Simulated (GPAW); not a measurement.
## V K-edge XANES of LaVO3 (Pm-3m)

What does one-electron theory with a core hole give for the V K edge of LaVO3 (Pm-3m)?

Program: GPAW 26.7.0. Level of theory: X-ray absorption from dipole matrix elements to empty bands, plane-wave PAW PBE+U, without spin-orbit coupling. Results are calculated unless marked as measured.

### 1. The structure

It takes space group Pm-3m (No. 221, cubic). Conventional cell: a = 3.910 Å, b = 3.910 Å, c = 3.910 Å, α = 90.00°, β = 90.00°, γ = 90.00°. Nearest to La lie 12 O at 2.76 Å. Nearest to V lie 6 O at 1.96 Å. O has 2 V at 1.96 Å and 4 La at 2.76 Å nearest. Farther neighbours and most contacts between anions are not listed.

Coordinates:

```
La V O
1.0
     3.91000    0.00000    0.00000
     0.00000    3.91000    0.00000
     0.00000    0.00000    3.91000
La V O
1 1 3
Direct
  0.00000 0.00000 0.00000
  0.50000 0.50000 0.50000
  0.50000 0.00000 0.50000
  0.00000 0.50000 0.50000
  0.50000 0.50000 0.00000
```

### 2. The field without a hole

A plain self-consistent run shows whether there is a gap and which moments survive; both decide the set-up of the core-hole run.

File scf.py:

```python
import numpy as np
from ase import Atoms
from ase.parallel import parprint, paropen
from gpaw import GPAW, PW, FermiDirac, Mixer, MixerDif, setup_paths
from gpaw.test import gen
setup_paths.insert(0, '.')
gen('V', name='nch1s', xcname='PBE', corehole=(1, 0, 0), write_xml=True)
from gpaw.mpi import world
world.barrier()

atoms = Atoms('LaVO3',
    cell=[[3.91, 0, 0],
     [0, 3.91, 0],
     [0, 0, 3.91]],
    scaled_positions=[[0, 0, 0],
     [0.5, 0.5, 0.5],
     [0.5, 0, 0.5],
     [0, 0.5, 0.5],
     [0.5, 0.5, 0]],
    magmoms=[0.0, 2.0, 0.0, 0.0, 0.0],
    pbc=True)
atoms.calc = calc = GPAW(legacy_gpaw=True, mode=PW(500, force_complex_dtype=True), xc='PBE', setups={'V': ':d,4', 1: 'nch1s:d,4'},
    kpts={'size': (6, 6, 6), 'gamma': True}, occupations=FermiDirac(0.05),
    charge=0, mixer=MixerDif(0.05, 8, 50), maxiter=150,
    convergence={'density': 0.0001, 'eigenstates': 1e-6}, txt='scf.txt')
energy = atoms.get_potential_energy() + calc.get_reference_energy()
ef = calc.get_fermi_level()
out = dict(energy=energy, fermi=ef, forces=atoms.get_forces().tolist(), magmoms=atoms.get_magnetic_moments().tolist())
parprint(f'all-electron energy {energy:.4f} eV, Fermi level {ef:.4f} eV')
ev = np.array([[calc.get_eigenvalues(k, s) for k in range(len(calc.get_ibz_k_points()))] for s in range(calc.get_number_of_spins())])
out['homo'], out['lumo'], out['counts'] = ev[ev < ef].max(), ev[ev > ef].min(), sorted(set((ev < ef).sum((0, 2)).tolist()))
out['filled'] = (ev[:, 0] < ef).sum(1).tolist()
import json
with paropen('out.json', 'w') as f:
    json.dump(out, f)
```

Command:

```
$ OMP_NUM_THREADS=1 mpirun -n 4 gpaw python scf.py
```

Numbers of over 12 decimals in the logs are rounded to 6 here.

The program printed:

```text
Input parameters:
  convergence: {density: 0.0001,
                eigenstates: 1e-06}
  kpts: {gamma: True,
         size: (6, 6, 6)}
  maxiter: 150
  mixer: {backend: pulay,
          beta: 0.05,
          method: difference,
          nmaxold: 8,
          weight: 50}
  mode: {ecut: 500.0,
         force_complex_dtype: True,
         name: pw}
  occupations: {fixmagmom: False,
                name: fermi-dirac,
                width: 0.05}
  setups: {1: nch1s:d,4,
           V: :d,4}
  xc: PBE

Initialize ...

[... PAW data sets ...]

Reference energy: -263056.175679  # eV

Spin-polarized calculation.
Initial magnetic moment: 2.000000

[... convergence settings ...]
Symmetries present (total): 48
  [... symmetry matrices ...]

216 k-points: 6 x 6 x 6 Monkhorst-Pack grid + [1/12,1/12,1/12]
20 k-points in the irreducible part of the Brillouin zone
       k-points in crystal coordinates                weights
   0:     0.00000000    0.00000000    0.00000000          1/216
   1:     0.16666667    0.00000000    0.00000000          6/216
   2:     0.16666667    0.16666667    0.00000000         12/216
   3:     0.16666667    0.16666667    0.16666667          8/216
   4:     0.33333333    0.00000000    0.00000000          6/216
   5:     0.33333333    0.16666667    0.00000000         24/216
   6:     0.33333333    0.16666667    0.16666667         24/216
   7:     0.33333333    0.33333333    0.00000000         12/216
   8:     0.33333333    0.33333333    0.16666667         24/216
   9:     0.33333333    0.33333333    0.33333333          8/216
          ...
  19:     0.50000000    0.50000000    0.50000000          1/216

Wave functions: Plane wave expansion
  Cutoff energy: 500.000 eV
  Number of coefficients (min, max): 1498, 1568
  Pulay-stress correction: 0.000000 eV/Ang^3 (de/decut=0.000000)
  Using FFTW library
  Wavefunction extrapolation:
    Improved wavefunction reuse through dual PAW basis

Occupation numbers: Fermi-Dirac:
  width: 0.0500  # eV

Eigensolver
   Davidson(niter=2)

Densities:
  Coarse grid: 21*21*21 grid
  Fine grid: 42*42*42 grid
  Total Charge: 0.000000

Density mixing:
  Method: difference
  Backend: pulay
  Linear mixing parameter: 0.05
  old densities: 8
  Width of damping distribution: 1.1
  Damping of long wavelength oscillations: 50

[... Hamiltonian set-up ...]
Number of atoms: 5
Number of atomic orbitals: 45
Number of bands in calculation: 31
Number of valence electrons: 42
Bands to converge: occupied

... initialized

Initializing position-dependent things.

Density initialized from atomic densities
Creating initial wave functions:
  31 bands from LCAO basis set

Positions:
   0 La     0.000000    0.000000    0.000000    ( 0.0000,  0.0000,  0.0000)
   1 V      1.955000    1.955000    1.955000    ( 0.0000,  0.0000,  2.0000)
   2 O      1.955000    0.000000    1.955000    ( 0.0000,  0.0000,  0.0000)
   3 O      0.000000    1.955000    1.955000    ( 0.0000,  0.0000,  0.0000)
   4 O      1.955000    1.955000    0.000000    ( 0.0000,  0.0000,  0.0000)

Unit cell:
           periodic     x           y           z      points  spacing
  1. axis:    yes    3.910000    0.000000    0.000000    21     0.1862
  2. axis:    yes    0.000000    3.910000    0.000000    21     0.1862
  3. axis:    yes    0.000000    0.000000    3.910000    21     0.1862

  Lengths:   3.910000   3.910000   3.910000
  Angles:   90.000000  90.000000  90.000000

Effective grid spacing dv^(1/3) = 0.1862

iter:   1   -41.739568                   +2.0060
iter:   2   -41.183454   -0.42  -0.99    +2.0018
iter:   3   -38.499205   +0.18  -1.05    +1.9999
iter:   4   -38.646318   -0.64  -1.45    +2.0004
iter:   5   -41.721787   -0.03  -1.48    +2.0003
iter:   6   -38.707041   -0.30  -1.18    +2.0001
iter:   7   -38.852400   -1.13  -1.98    +2.0000
iter:   8   -38.743466   -0.92  -1.98    +2.0000
[...]
iter:  10   -38.748766c  -2.13  -2.13    +2.0000
[...]
iter:  15   -38.829449   -2.63  -1.92    +2.0000
iter:  16   -38.737779   -1.86  -1.97    +2.0000
iter:  17   -38.728853   -1.70  -2.33    +2.0000
iter:  18   -38.731340c  -2.44  -2.99    +2.0000
iter:  19   -38.735259c  -3.07  -3.05    +2.0000
iter:  20   -38.733073c  -3.04  -2.76    +2.0000
iter:  21   -38.737847c  -2.53  -3.04    +2.0000
iter:  22   -38.737216c  -3.23  -2.66    +2.0000
iter:  23   -38.742563c  -3.15  -2.68    +2.0000
[...]
iter:  36   -38.732525c  -3.48  -3.01    +2.0000
iter:  37   -38.733047c  -3.56  -3.83    +2.0000
iter:  38   -38.732579c  -4.06  -3.36    +2.0000
iter:  39   -38.732590c  -4.94  -4.12c   +2.0000
iter:  40   -38.732593c  -5.73  -4.01c   +2.0000
iter:  41   -38.732584c  -5.06  -4.05c   +2.0000
iter:  42   -38.732583c  -6.33c -4.05c   +2.0000

Converged after 42 iterations.

Dipole moment: (-0.000000, -0.000000, -0.000000) |e|*Ang

Total magnetic moment: (0.000000, 0.000000, 2.000000)
Local magnetic moments:
   0 La ( 0.000000,  0.000000,  0.034598)
   1 V  ( 0.000000,  0.000000,  1.846268)
   2 O  ( 0.000000,  0.000000, -0.022934)
   3 O  ( 0.000000,  0.000000, -0.022934)
   4 O  ( 0.000000,  0.000000, -0.022934)

Energy contributions relative to reference atoms: (reference = -263056.175679)

Kinetic:        +40.205604
Potential:      -38.418455
External:        +0.000000
XC:             -40.080136
Entropy (-ST):   -0.021352
Local:           -0.428919
SIC:             +0.000000
--------------------------
Free energy:    -38.743259
Extrapolated:   -38.732583

Spin contamination: 0.093117 electrons
Showing only first 2 kpts
                      Up                     Down
 Kpt  Band  Eigenvalues  Occupancy  Eigenvalues  Occupancy
  0    19      8.87777    1.00000      8.82567    1.00000
  0    20      9.21875    1.00000     12.23060    0.00000
  0    21      9.21875    1.00000     12.23061    0.00000
  0    22      9.21875    1.00000     13.12554    0.00000

  1    19      8.58302    1.00000      8.65836    1.00000
  1    20      9.24497    1.00000     12.53351    0.00000
  1    21      9.95306    1.00000     12.64730    0.00000
  1    22      9.95307    1.00000     12.89899    0.00000

Fermi level: 11.13730

No gap
No difference between direct/indirect transitions

Forces in eV/Ang:
  0 La   -0.00000    0.00000    0.00000
  1 V     0.00000   -0.00000    0.00000
  2 O     0.00000    0.00000    0.00000
  3 O    -0.00000    0.00000    0.00000
  4 O    -0.00000    0.00000    0.00000
Scalar-relativistic atomic PBE calculation for V (Vanadium, Z=23)
Core hole in 1s state (1s occupation: 2.0)
600 radial gridpoints.
|------------------------------------------------|
|------------------------------------------------|
[... the atom generator's iteration count ...]

Energy contributions:
-------------------------
Kinetic:     +957.505807
XC:           -45.108476
Potential:  -1861.283067
-------------------------
Total:       -948.885736

state      eigenvalue         ekin         rmax
-----------------------------------------------
1s^2.0 :  -197.094281   258.942556        0.044
2s^2.0 :   -22.142695    45.546904        0.256
2p^6.0 :   -18.491171    44.230186        0.208
3s^2.0 :    -2.580628     9.509457        0.820
3p^6.0 :    -1.618558     8.138943        0.845
3d^3.0 :    -0.189773     4.486377        0.893
4s^2.0 :    -0.172778     0.917037        2.762
4p^0.0 :    -0.053074     0.461306        3.649
-----------------------------------------------
(units: Bohr and Hartree)

Generating PAW setup
Kinetic energy of the core from tauc = 879.636108
Cutoffs:
rc(s)=2.370
rc(p)=2.420
rc(d)=2.210
rc(vbar)=2.310
rc(comp)=2.240
rc(nct)=2.420

Kinetic energy of the core states: 874.360035
Charge: 0.0
Core electrons: 10.0
Valence electrons: 13.0
Pseudo-core charge: 0.000000
Shape function alpha=1.993
Pseudo-electron charge 4.795866
state    eigenvalue         norm
--------------------------------
3s(2) :    -2.580628     0.231068
4s(2) :    -0.172778     1.004028
3p(6) :    -1.618558     0.168453
4p(0) :    -0.053074     0.990430
3d(3) :    -0.189773     0.438318
*d    :     0.810227
--------------------------------

Diagonalizing with gridspacing h=0.050

state   all-electron     PAW
-------------------------------
3s:      -2.580628    -2.580982
3p:      -1.618558    -1.619440
3d:      -0.189773    -0.190347
*f:                    0.065664
-------------------------------
all-electron energy -263094.9083 eV, Fermi level 11.1373 eV
```

The job ended after 30 s (4 MPI ranks of Intel Xeon Platinum 8559C (Emerald Rapids), shared host; peak memory 0.27 GiB).

The mesh shows no gap, so the system is treated as a metal and the core electron is put at the Fermi level (neutral cell).

Site moments (μB): 0.04, 1.85, -0.02, -0.02, -0.02.

### 3. Spectrum without a core hole, V atom 2

Without a hole the spectrum is the empty density of states of the right symmetry on the absorber, weighted by matrix elements. It needs only the small cell and serves as the baseline. The data set with a hole of occupation 0 only carries the core orbital.

The absorber has 6 O at 1.96 Å (octahedral, site symmetry m-3m).

File xas.py:

```python
import numpy as np
from ase import Atoms
from ase.parallel import parprint, paropen
from gpaw import GPAW, PW, FermiDirac, Mixer, MixerDif, setup_paths
from gpaw.test import gen
setup_paths.insert(0, '.')
gen('V', name='nch1s', xcname='PBE', corehole=(1, 0, 0), write_xml=True)
from gpaw.mpi import world
world.barrier()

atoms = Atoms('LaVO3',
    cell=[[3.91, 0, 0],
     [0, 3.91, 0],
     [0, 0, 3.91]],
    scaled_positions=[[0, 0, 0],
     [0.5, 0.5, 0.5],
     [0.5, 0, 0.5],
     [0, 0.5, 0.5],
     [0.5, 0.5, 0]],
    magmoms=[0.0, 2.0, 0.0, 0.0, 0.0],
    pbc=True)
atoms.calc = calc = GPAW(legacy_gpaw=True, mode=PW(500, force_complex_dtype=True), xc='PBE', setups={'V': ':d,4', 1: 'nch1s:d,4'},
    kpts={'size': (9, 9, 9), 'gamma': True}, occupations=FermiDirac(0.1),
    charge=0, mixer=MixerDif(0.05, 8, 50), maxiter=150,
    convergence={'density': 0.0001, 'eigenstates': 1e-6}, txt='scf.txt')
energy = atoms.get_potential_energy() + calc.get_reference_energy()
ef = calc.get_fermi_level()
out = dict(energy=energy, fermi=ef, forces=atoms.get_forces().tolist(), magmoms=atoms.get_magnetic_moments().tolist())
parprint(f'all-electron energy {energy:.4f} eV, Fermi level {ef:.4f} eV')
ev = np.array([[calc.get_eigenvalues(k, s) for k in range(len(calc.get_ibz_k_points()))] for s in range(calc.get_number_of_spins())])
out['homo'], out['lumo'], out['counts'] = ev[ev < ef].max(), ev[ev > ef].min(), sorted(set((ev < ef).sum((0, 2)).tolist()))
out['filled'] = (ev[:, 0] < ef).sum(1).tolist()

from ase.units import Ha
from gpaw.xas import dipole_matrix_elements
nb = int(calc.get_number_of_electrons() / 2) + 49
top = nb
nscf = calc.fixed_density(kpts={'size': (7, 7, 7), 'gamma': True},
    convergence={'eigenstates': 1.0}, txt='nscf.txt')
nscf.diagonalize_full_hamiltonian(nbands=nb)
cell = atoms.cell.array
ops = [cell.T @ U.T @ np.linalg.inv(cell.T) for U in nscf.wfs.kd.symmetry.op_scc]
E = np.arange(-25, 34, 0.1)
fwhm = np.interp(E, [4, 25], [1.01, 3.5])
Y, X, zero, highest = 0, 0, 1e9, 1e9
for spin in range(nscf.get_number_of_spins()):
    wfs = nscf.wfs
    mine = wfs.bd.get_slice()  # this rank's bands
    A = dipole_matrix_elements(wfs.setups[1])
    eps = np.zeros((wfs.kd.nibzkpts, nb))
    d = np.zeros((3, A.shape[1], wfs.kd.nibzkpts, nb), complex)
    for kpt in wfs.kpt_u:
        if kpt.s == spin and 1 in kpt.P_ani:
            eps[kpt.k, mine] = kpt.eps_n * Ha
            d[:, :, kpt.k, mine] = (kpt.weight * wfs.nspins / 2) ** 0.5 * np.inner(A, kpt.P_ani[1])
    world.sum(eps)
    world.sum(d)
    T = np.einsum('amkn,bmkn->abkn', d, d.conj()).real
    T = sum(np.einsum('ai,ijkn,bj->abkn', R, T, R) for R in ops) / len(ops)
    empty = eps > ef
    zero, highest = min(zero, eps[empty].min()), min(highest, eps[:, top - 1].min())
    lines = [(eps, T, empty)] if spin == 0 else lines + [(eps, T, empty)]
for eps, T, empty in lines:
    f = np.einsum('aakn->akn', T).reshape(3, -1)
    x = eps.ravel() - zero
    w = np.interp(x, E, fwhm) / 2.35482
    g = np.exp(-0.5 * ((E[:, None] - x) / w) ** 2) / (w * (2 * np.pi) ** 0.5)
    Y = Y + (f * empty.ravel()) @ g.T
    X = X + (f * ~empty.ravel()) @ g.T
out.update(E=E.round(2).tolist(), xas=Y.tolist(), xes=X.tolist(), zero=zero, valid=highest - zero, nk=len(eps), nb=nb)
for i in range(0, len(E), 10):
    parprint(f'{E[i]:7.2f}', *(f'{v:10.3e}' for v in Y[:, i]))
import json
with paropen('out.json', 'w') as f:
    json.dump(out, f)
```

Command:

```
$ OMP_NUM_THREADS=1 mpirun -n 4 gpaw python xas.py
```

The program printed:

```text
Input parameters:
  convergence: {density: 0.0001,
                eigenstates: 1e-06}
  kpts: {gamma: True,
         size: (9, 9, 9)}
  maxiter: 150
  mixer: {backend: pulay,
          beta: 0.05,
          method: difference,
          nmaxold: 8,
          weight: 50}
  mode: {ecut: 500.0,
         force_complex_dtype: True,
         name: pw}
  occupations: {fixmagmom: False,
                name: fermi-dirac,
[...]
3s:      -2.580628    -2.580982
3p:      -1.618558    -1.619440
3d:      -0.189773    -0.190347
*f:                    0.065664
-------------------------------
all-electron energy -263094.9028 eV, Fermi level 11.1461 eV
 -25.00 4.716e-254 4.716e-254 4.716e-254
 -24.00 2.656e-244 2.656e-244 2.656e-244
 -23.00 9.523e-235 9.523e-235 9.523e-235
 -22.00 2.174e-225 2.174e-225 2.174e-225
[...]
32.00  1.307e-06  1.307e-06  1.307e-06
  33.00  1.275e-06  1.275e-06  1.275e-06
[key lines of the parts left out:]
Converged after 31 iterations.
Dipole moment: (-0.000000, -0.000000, -0.000000) |e|*Ang
Free energy:    -38.771668
Fermi level: 11.14610
```

Run time: 85 s. Hardware: 4 MPI ranks; peak memory 0.55 GiB; 5.6 min of CPU time.

The V K spectrum, V atom 2, no core hole (energy from the lowest empty level; intensity scaled to a mean of 1 over the first 20 eV):

```tsv
E (eV)	intensity
-2.0	0.00
-1.5	0.00
-1.0	0.00
-0.5	0.00
0.0	0.01
0.5	0.01
1.0	0.00
1.5	0.02
2.0	0.03
2.5	0.02
3.0	0.07
3.5	0.20
4.0	0.30
4.5	0.30
5.0	0.33
5.5	0.32
6.0	0.27
6.5	0.21
7.0	0.14
7.5	0.09
8.0	0.07
8.5	0.08
9.0	0.10
9.5	0.11
10.0	0.14
10.5	0.23
11.0	0.39
11.5	0.65
12.0	1.06
12.5	1.62
13.0	2.17
13.5	2.57
14.0	2.79
14.5	2.88
15.0	2.84
15.5	2.67
16.0	2.42
16.5	2.18
17.0	2.04
17.5	2.00
18.0	2.00
18.5	1.97
19.0	1.91
19.5	1.86
20.0	1.85
20.5	1.92
21.0	2.03
21.5	2.13
22.0	2.20
22.5	2.20
23.0	2.17
23.5	2.13
24.0	2.08
24.5	2.04
25.0	2.01
25.5	2.00
26.0	2.00
26.5	2.02
27.0	2.06
27.5	2.11
28.0	2.16
28.5	2.22
29.0	2.26
29.5	2.30
30.0	2.32
30.5	2.33
31.0	2.34
31.5	2.33
32.0	2.32
```

Main maxima below 30 eV (height): 5.2 eV (0.33), 14.6 eV (2.88) and 22.3 eV (2.21). A K edge sees empty p states. The first eV above the zero hold little dipole weight, as the lowest empty bands are of d character; the main edge, of 4p character, rises through 0.6 near 12 eV above the zero.

The same matrix elements for filled bands give the V K emission of V atom 2 (ground-state approximation; energy from the lowest empty level, largest value 1):

```tsv
E (eV)	emission
-24.00	0.00
-23.25	0.00
-22.50	0.00
-21.75	0.00
-21.00	0.00
-20.25	0.03
-19.50	0.24
-18.75	0.64
-18.00	0.24
-17.25	0.01
-16.50	0.05
-15.75	0.04
-15.00	0.00
-14.25	0.00
-13.50	0.00
-12.75	0.00
-12.00	0.00
-11.25	0.00
-10.50	0.00
-9.75	0.00
-9.00	0.00
-8.25	0.00
-7.50	0.01
-6.75	0.11
-6.00	0.40
-5.25	0.98
-4.50	0.53
-3.75	0.32
-3.00	0.27
-2.25	0.07
-1.50	0.00
-0.75	0.00
0.00	0.00
0.75	0.00
1.50	0.00
2.25	0.00
3.00	0.00
```

Emission maxima: -18.6 eV (0.64) and -5.2 eV (1.00).

### 4. Supercell without a hole, the energy reference

The photon energy needs a difference of total energies, so the cell and mesh of the coming hole run are first run without a hole.

scf.py: that of step 2 with these lines changed.

```diff
@@ -10,15 +10,20 @@
 
-atoms = Atoms('LaVO3',
-    cell=[[3.91, 0, 0],
-     [0, 3.91, 0],
-     [0, 0, 3.91]],
+atoms = Atoms('La2V2O6',
+    cell=[[3.91, 0, 3.91],
+     [0, 3.91, 3.91],
+     [0, -3.91, 3.91]],
     scaled_positions=[[0, 0, 0],
+     [0, 0.5, 0.5],
+     [0.5, 0.25, 0.75],
+     [0.5, 0.75, 0.25],
+     [0.5, 0, 0],
      [0.5, 0.5, 0.5],
+     [0, 0.5, 0],
+     [0, 0, 0.5],
      [0.5, 0, 0.5],
-     [0, 0.5, 0.5],
      [0.5, 0.5, 0]],
-    magmoms=[0.0, 2.0, 0.0, 0.0, 0.0],
+    magmoms=[0.0, 0.0, 2.0, 2.0, 0.0, 0.0, 0.0, 0.0, 0.0, 0.0],
     pbc=True)
-atoms.calc = calc = GPAW(legacy_gpaw=True, mode=PW(500, force_complex_dtype=True), xc='PBE', setups={'V': ':d,4', 1: 'nch1s:d,4'},
-    kpts={'size': (6, 6, 6), 'gamma': True}, occupations=FermiDirac(0.05),
+atoms.calc = calc = GPAW(legacy_gpaw=True, mode=PW(500, force_complex_dtype=True), xc='PBE', setups={'V': ':d,4', 2: 'nch1s:d,4'},
+    kpts={'size': (6, 6, 6), 'gamma': True}, occupations=FermiDirac(0.1),
     charge=0, mixer=MixerDif(0.05, 8, 50), maxiter=150,
```

Command:

```
$ OMP_NUM_THREADS=1 mpirun -n 4 gpaw python scf.py
```

The program printed:

```text
Input parameters:
  convergence: {density: 0.0001,
                eigenstates: 1e-06}
  kpts: {gamma: True,
         size: (6, 6, 6)}
  maxiter: 150
  mixer: {backend: pulay,
          beta: 0.05,
          method: difference,
          nmaxold: 8,
          weight: 50}
  mode: {ecut: 500.0,
         force_complex_dtype: True,
         name: pw}
  occupations: {fixmagmom: False,
                name: fermi-dirac,
[...]
4s(2) :    -0.172778     1.004028
3p(6) :    -1.618558     0.168453
4p(0) :    -0.053074     0.990430
3d(3) :    -0.189773     0.438318
*d    :     0.810227
--------------------------------

Diagonalizing with gridspacing h=0.050

state   all-electron     PAW
-------------------------------
3s:      -2.580628    -2.580982
3p:      -1.618558    -1.619440
3d:      -0.189773    -0.190347
*f:                    0.065664
-------------------------------
all-electron energy -526189.8115 eV, Fermi level 11.1477 eV
[key lines of the parts left out:]
Converged after 39 iterations.
Dipole moment: (0.000000, -0.005059, -0.000000) |e|*Ang
Free energy:    -77.549809
Fermi level: 11.14768
```

It took 94 s on 4 MPI ranks; peak memory 0.45 GiB.

Reference energy: -526189.811 eV with the cores included.

(Continued in part 2 of 3.)

[Banner, clock and machine lines of the logs are left out without a mark of their own.]

[Logs are printed without paths, hosts, clocks, repeated set-up lines and the standing remarks that a program may print on its own settings, such as how far it seeks lower states.]

[Hosts, paths, dates, database ids (printed as entryN), source tags and the programs' standing remarks are cut or masked in the printed files.]

[Lists of maxima count a maximum above −3 eV only where it reaches 4 % of the highest in the window and stands out from its surroundings by 2 % of it (1.5 % where it reaches 55 %); shoulders and weaker maxima are passed over, and of the rest the first, up to two pre-edge ones and the few strongest are named.]
